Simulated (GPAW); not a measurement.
Computed results, one entry a study.

## Quasiparticle gap of Rb2O (R-3m) in GPAW

It takes space group R-3m (No. 166, trigonal). Conventional cell: a = 4.325 Å, b = 4.325 Å, c = 17.817 Å, α = 90.00°, β = 90.00°, γ = 120.00°. Rb has 3 O at 2.80 Å nearest. Nearest to O lie 6 Rb at 2.80 Å. Farther neighbours and most contacts between anions are not listed.

```
Rb O
1.0
     2.16249    1.24851    5.93899
    -2.16249    1.24851    5.93899
     0.00000   -2.49703    5.93899
Rb O
2 1
Cartesian
  0.0000 0.0000 4.6645
  0.0000 0.0000 13.1525
  0.0000 0.0000 0.0000
```

```
method               : DFT, LDA, plane waves, PAW (and 1 further level or step)
program              : GPAW 26.7.0
settings of one run  : cutoff 600 eV, GPAW PAW setups 1.2.1 data release, 4×4×4 k-mesh, nbands 228
cost                 : 3 runs, 5.6 min in all on 4 MPI ranks of Arm Neoverse V2, shared host (the runs of this entry)
notes                : The cell and positions are those that the Materials Project relaxed with its own functionals (PBE, PBE+U or r2SCAN), kept fixed. Limits: no spin-orbit coupling. Bands and cutoff are finite, so the gap is not at the basis limit. The miss can reach some tenths of an eV and take either sign; the mesh is an error of its own.
LDA gap              : 0.34 eV, indirect
G0W0 gap on the mesh : 0.80 eV
GW settings          : 4×4×4 mesh, 101 bands, screening to 60 eV, Godby-Needs plasmon pole
known limits         : not at the basis limit; no spin-orbit coupling
```

G0W0 moves the gap on the mesh from 0.34 eV to 0.80 eV (+0.46 eV), with Z of 0.73 and 0.84 at the edges. Only 2 of the mesh's irreducible points were corrected, so a valley elsewhere could overtake.

[Paths, hosts, dates, memory and timing lines, banners, echoed tables and standing remarks are left out of the program output.]

[Logs are printed without paths, hosts, clocks, repeated set-up lines and the standing remarks that a program may print on its own settings, such as how far it seeks lower states.]

[Runs of the session that timed out or met a known fault of the program may be left out.]

[Hosts, paths, dates, database ids (printed as entryN), source tags and the programs' standing remarks are cut or masked in the printed files.]
